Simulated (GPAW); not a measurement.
## Energy-loss spectra of TlBr at finite momentum

Wanted: the plasmon energy of TlBr and how it moves with q.

Main program and level: GPAW 26.7.0; DFT, LDA, plane-wave PAW (GPAW data sets), scalar-relativistic, RPA, finite momentum transfer.

This is a report of a sequence of runs, with most program output left out.

## 1. Starting point

Symmetry: Pm-3m, No. 221, cubic system. The conventional cell has a = 3.980 Å, b = 3.980 Å, c = 3.980 Å, α = 90.00°, β = 90.00°, γ = 90.00°. Tl has 8 Br at 3.45 Å nearest. Nearest to Br lie 8 Tl at 3.45 Å. Farther neighbours and most contacts between anions are not listed.

## 2. Ground state

The self-consistent density comes first; it also tells whether there is a gap, which decides the occupations and the need for a Drude term.

This step: DFT, LDA, plane-wave PAW (GPAW data sets), scalar-relativistic, ground state (GPAW 26.7.0).

Input file gs.py:

```python
from ase import Atoms
from ase.dft.bandgap import bandgap
from gpaw import GPAW, PW, FermiDirac

atoms = Atoms(['Tl', 'Br'],
              cell=[[3.980000000000, 0.000000000000, 0.000000000000],
                    [0.000000000000, 3.980000000000, 0.000000000000],
                    [0.000000000000, 0.000000000000, 3.980000000000]],
              scaled_positions=[[0.000000000000, 0.000000000000, 0.000000000000],
                                [0.500000000000, 0.500000000000, 0.500000000000]],
              pbc=[True, True, True])
atoms.calc = GPAW(mode=PW(450), xc='LDA', kpts={'size': (6, 6, 6), 'gamma': True},
                  occupations=FermiDirac(0.05), maxiter=150, txt='gs.txt')
print('energy (eV)', atoms.get_potential_energy())
print('Fermi level (eV)', atoms.calc.get_fermi_level())
print('valence electrons', atoms.calc.get_number_of_electrons())
print('gap (eV)', bandgap(atoms.calc, output=None)[0])
print('direct gap (eV)', bandgap(atoms.calc, direct=True, output=None)[0])
atoms.calc.write('gs.gpw')
```

On the command line:

```console
> OMP_NUM_THREADS=1 python gs.py
```

Run time: 3.9 s. Hardware: 1 thread of Arm Neoverse V2, shared host; peak memory 0.14 GiB.

This step gave:

| Item | Value |
| --- | --- |
| energy | -6.724 eV |
| Fermi energy | 3.624 eV |
| gap on the k-mesh | 1.627 eV |
| direct gap on the mesh | 1.627 eV |
| electrons | 20 |

There is a gap, 1.63 eV on this mesh (points off the mesh can give less).

## 3. Bands for the response

At the fixed density, many empty bands are solved on the mesh of the response, since the spectrum sums over them.

This step: DFT, LDA, plane-wave PAW (GPAW data sets), scalar-relativistic, bands at fixed density (GPAW 26.7.0).

Input file nscf.py:

```python
from ase.dft.bandgap import bandgap
from gpaw import GPAW, FermiDirac

calc = GPAW('gs.gpw').fixed_density(kpts={'size': (10, 10, 10), 'gamma': True}, nbands=48, convergence={'bands': 42},
                                    occupations=FermiDirac(0.001), txt='nscf.txt')
print('gap (eV)', bandgap(calc, output=None)[0])
print('direct gap (eV)', bandgap(calc, direct=True, output=None)[0])
print('top band over the Fermi level (eV)', min(calc.get_eigenvalues(kpt=k)[41] for k in range(len(calc.get_ibz_k_points()))) - calc.get_fermi_level())
calc.write('full.gpw', mode='all')
```

On the command line:

```console
> OMP_NUM_THREADS=1 python nscf.py
```

Run time: 57 s. Hardware: 1 thread; peak memory 0.21 GiB.

## 4. Loss at finite momentum

At finite momentum transfer the loss function −Im 1/ε shows plasmons and single-particle transitions.

This step: DFT, LDA, plane-wave PAW (GPAW data sets), scalar-relativistic, RPA, finite momentum transfer (GPAW 26.7.0).

Input file eels.py:

```python
import numpy as np
from gpaw.response.df import DielectricFunction

df = DielectricFunction('full.gpw', frequencies={'type': 'nonlinear', 'domega0': 0.03, 'omega2': 8},
                        ecut=80,
                        eta=0.1,
                        nbands=42,
                        txt='df.txt')
for i, q_c in enumerate([[0.1000000000, 0.1000000000, 0.1000000000], [0.2000000000, 0.2000000000, 0.2000000000], [0.3000000000, 0.3000000000, 0.3000000000], [0.5000000000, 0.5000000000, 0.5000000000], [0.8000000000, 0.8000000000, 0.8000000000], [1.0000000000, 1.0000000000, 1.0000000000]]):
    df.get_eels_spectrum(xc='RPA', q_c=np.array(q_c), filename=f'eels_{i}.csv')
```

On the command line:

```console
> OMP_NUM_THREADS=1 python eels.py
```

Elapsed: 45 s, on 1 thread; peak memory 0.45 GiB.

This step gave:

- centre of weight of the strongest loss peak in the window: 17.24 eV

The loss function −Im 1/ε(q,E) has structure finer than the step of the table below, so its rows give means over 1 eV, whole bins alone (the curve runs from 0 to 29.9 eV). Peaks (eV: height): q = 0.27 Å⁻¹ 8.1: 0.821, 17.1: 1.90; q = 0.55 Å⁻¹ 8.2: 0.571, 10.7: 0.619, 17.2: 1.64, 19.3: 1.16; q = 0.82 Å⁻¹ 9.0: 0.469, 19.3: 1.24; q = 1.37 Å⁻¹ 21.1: 0.757, 23.2: 0.814, 25.9: 0.714, 26.9: 0.715; q = 2.19 Å⁻¹ 8.8: 0.129, 16.1: 0.250, 27.1: 0.355.

The momentum lies along (0.58, 0.58, 0.58). Loss function −Im 1/ε(q,E) against energy loss; means over each step:

```csv
energy loss (eV),q = 0.27 Å⁻¹,q = 0.55 Å⁻¹,q = 0.82 Å⁻¹,q = 1.37 Å⁻¹,q = 2.19 Å⁻¹
1,0.00138,0.00109,9.5e-4,7.2e-4,2.8e-4
2,0.00554,0.00319,0.00274,0.00181,0.00102
3,0.0296,0.0111,0.0114,0.00980,0.00403
4,0.0652,0.0607,0.0550,0.0566,0.0140
5,0.117,0.125,0.116,0.0891,0.0261
6,0.177,0.161,0.152,0.124,0.0364
7,0.261,0.201,0.187,0.133,0.0515
8,0.581,0.440,0.300,0.206,0.0808
9,0.428,0.440,0.387,0.235,0.110
10,0.571,0.439,0.340,0.217,0.0766
11,0.678,0.470,0.346,0.291,0.0799
12,0.685,0.429,0.336,0.239,0.0895
13,0.629,0.517,0.335,0.240,0.121
14,0.752,0.687,0.465,0.326,0.156
15,0.828,0.768,0.548,0.303,0.156
16,0.732,0.691,0.554,0.364,0.215
17,1.52,1.33,0.927,0.435,0.217
18,1.10,1.12,1.05,0.427,0.207
19,0.899,1.06,1.13,0.479,0.225
20,0.743,0.899,1.04,0.617,0.224
21,0.680,0.703,0.832,0.661,0.234
22,0.575,0.585,0.658,0.652,0.273
23,0.560,0.562,0.623,0.724,0.297
24,0.607,0.560,0.583,0.703,0.319
25,0.656,0.634,0.608,0.613,0.317
26,0.571,0.550,0.558,0.664,0.319
27,0.550,0.556,0.539,0.686,0.334
28,0.427,0.438,0.439,0.591,0.302
29,0.398,0.417,0.434,0.541,0.324
```

## 5. Loss with ALDA

The adiabatic LDA kernel adds short-range exchange and correlation to the response; in crystals it binds no excitons.

This step: DFT, LDA, plane-wave PAW (GPAW data sets), scalar-relativistic, linear-response TDDFT with the ALDA kernel, finite momentum transfer (GPAW 26.7.0).

Input file eels.py:

```python
import numpy as np
from gpaw.response.df import DielectricFunction

df = DielectricFunction('full.gpw', frequencies={'type': 'nonlinear', 'domega0': 0.03, 'omega2': 8},
                        ecut=80,
                        eta=0.1,
                        nbands=42,
                        txt='df.txt')
for i, q_c in enumerate([[0.0000000000, 0.0000000000, 0.2000000000], [0.0000000000, 0.0000000000, 0.5000000000]]):
    df.get_eels_spectrum(xc='ALDA', q_c=np.array(q_c), filename=f'eels_{i}.csv')
```

On the command line:

```console
> OMP_NUM_THREADS=1 python eels.py
```

Elapsed: 23 s, on 1 thread; peak memory 1.3 GiB.

Numbers from this step:

- centre of weight of the strongest loss peak in the window: 17.11 eV

The loss function −Im 1/ε(q,E) has structure finer than the step of the table below, so its rows give means over 1 eV, whole bins alone (the curve runs from 0 to 29.9 eV). Peaks (eV: height): q = 0.32 Å⁻¹ 8.1: 0.674, 11.9: 0.801, 17.0: 2.03; q = 0.79 Å⁻¹ 8.8: 0.873, 11.3: 0.494, 17.2: 1.47, 21.6: 1.04.

The momentum lies along (0.00, 0.00, 1.00). Loss function −Im 1/ε(q,E) against energy loss; means over each step:

```csv
energy loss (eV),q = 0.32 Å⁻¹,q = 0.79 Å⁻¹
1,0.00141,0.00109
2,0.00661,0.00259
3,0.0269,0.00955
4,0.0603,0.0501
5,0.123,0.101
6,0.203,0.228
7,0.268,0.328
8,0.590,0.424
9,0.476,0.584
10,0.489,0.316
11,0.603,0.427
12,0.711,0.348
13,0.588,0.449
14,0.747,0.574
15,0.826,0.690
16,0.850,0.705
17,1.74,1.28
18,1.10,1.03
19,0.933,0.876
20,0.764,0.771
21,0.751,0.914
22,0.686,0.954
23,0.676,0.902
24,0.705,0.770
25,0.680,0.687
26,0.604,0.632
27,0.561,0.615
28,0.428,0.485
29,0.411,0.413
```

## 6. What came out

| Item | Value |
| --- | --- |
| centre of weight of the strongest loss peak in the window (loss at finite momentum, q = 0.27 per Å) | 17.2 eV |
| centre of weight of the strongest loss peak in the window (loss with ALDA, q = 0.32 per Å) | 17.1 eV |

What this shows: At q = 0.27 Å⁻¹ the loss function has distinct maxima near 8.1 eV, 10.7 eV, 14.8 eV and 17.1 eV. Loss at finite momentum: the centre of weight of the main loss peak, taken over the points above half height, moves from 17.2 eV at q = 0.27 Å⁻¹ to 19.0 eV at 0.82 Å⁻¹. Heights and fine structure depend on the k-mesh and the broadening typed. Spin-orbit coupling is left out although heavy atoms are present. The window ends at 30 eV, and stronger loss can lie above it. Excitons are missing, and the LDA gap sets the onset of loss too low as a rule.

[Machine, clock and banner lines and Python warnings are left out of the logs.]

[Logs are printed without paths, hosts, clocks, repeated set-up lines and the standing remarks that a program may print on its own settings, such as how far it seeks lower states.]

[Hosts, paths, dates, database ids (printed as entryN), source tags and the programs' standing remarks are cut or masked in the printed files.]
